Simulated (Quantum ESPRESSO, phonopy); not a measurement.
## Be2C: zero-point energy against volume, fitted and tested on a withheld row

The database entry behind the starting cell differs from later determinations by our own check (0.1 to 0.3 % short, probably kX units), so it need not match the best structure at ambient conditions.

System: Be2C, 2 Be and 1 C in the cell, space group Fm-3m. From the study “Be2C (Fm-3m): phonons against volume”.

Method: DFT LDA, scalar-relativistic, plane waves, GBRV ultrasoft pseudopotentials (Quantum ESPRESSO 7.5). Settings shared by all rows: cutoff 45 Ry. The printed pressures lie 0.21 GPa below −dE/dV of the same runs on average, in a series that spans 13 GPa: energy and stress disagree, as they do when the basis is incomplete, so the pressures are not converged. The supercell is 7.3 Å across at its narrowest and was not tested against a larger one: only its own wavevectors are exact, and acoustic branches between them, with the entropy at low temperature, can be off.

Results; the value marked ? is withheld:

| volume (Å³/atom) | zero-point energy (meV/atom) |
| --- | --- |
| 6.2909 | 123.49 |
| 6.3882 | 121.22 |
| 6.4855 | 118.99 |
| 6.5828 | ? |
| 6.6801 | 114.66 |

Q: Fit the rows given and predict the zero-point energy at volume = 6.5828 Å³/atom.

**Law.** The zero-point energy is half the sum of ħω, so with a mean Grüneisen parameter its logarithm is a straight line in u = ln(V/6.4855). In symbols, ln E_zp = c0 + c1 u, with zero-point energy in meV/atom.

**Fit.** Least squares on 4 rows: the means are -0.00400425 for u and 4.7837 for ln E_zp; the sums about the means are Sxx = 0.0019665 and Sxy = -0.00243304. So c1 = Sxy/Sxx = -1.2372 and c0 = 4.7837 − c1 × (-0.00400425) = 4.77875.

| volume (Å³/atom) | u | ln E_zp | computed | fit | computed − fit |
| --- | --- | --- | --- | --- | --- |
| 6.2909 | -0.030465 | 4.8162 | 123.49 | 123.525 | -0.035 |
| 6.3882 | -0.015116 | 4.7976 | 121.22 | 121.201 | 0.019 |
| 6.4855 | 0 | 4.7790 | 118.99 | 118.956 | 0.034 |
| 6.6801 | 0.029564 | 4.7420 | 114.66 | 114.683 | -0.023 |

The slope gives a mean γ = −c1 = 1.24, weighted by frequency.

**Prediction.** At volume = 6.5828 Å³/atom, u = 0.014891, the fit gives ln E_zp = 4.7603, so the law predicts 116.784 meV/atom. The computed value is 116.82 meV/atom, 0.036 above the prediction (under 0.1 % of it). The row lies between fitted rows, so this is an interpolation.

Measured cost of this study's runs, whether or not they are used above (LDA, Be2C, cutoff 45 Ry), on shared hosts:

| program | run | atoms | k-mesh | supercell | hardware | runs | wall time |
| --- | --- | --- | --- | --- | --- | --- | --- |
| Quantum ESPRESSO's pw.x | SCF | 3 | 8×8×8 | – | 8 MPI ranks of Arm Neoverse V2 | 1 | 1.2 s |
| Quantum ESPRESSO's pw.x | cell relaxation | 3 | 12×12×12 | – | 8 MPI ranks of Arm Neoverse V2 | 1 | 5 s |
| Quantum ESPRESSO's pw.x | SCF | 3 | 12×12×12 | – | 8 MPI ranks of Arm Neoverse V2 | 6 | 1.8 to 2.2 s each |
| Quantum ESPRESSO's ph.x | phonons by linear response | 3 | 12×12×12 | – | 8 MPI ranks of Arm Neoverse V2 | 6 | 22 to 26 s each |
| Quantum ESPRESSO's pw.x | SCF | 81 in the unit cell | 3×3×3 | 3×3×3 | 4 MPI ranks of Arm Neoverse V2 | 6 | 11 to 15 min each |

Each time is that of one step. Some steps read the files of earlier runs, which need not all be listed here.

[Hosts, paths, dates, database ids (printed as entryN), source tags and the programs' standing remarks are cut or masked in the printed files.]

[A step with changed settings may run another functional than the one named; its input shows which.]
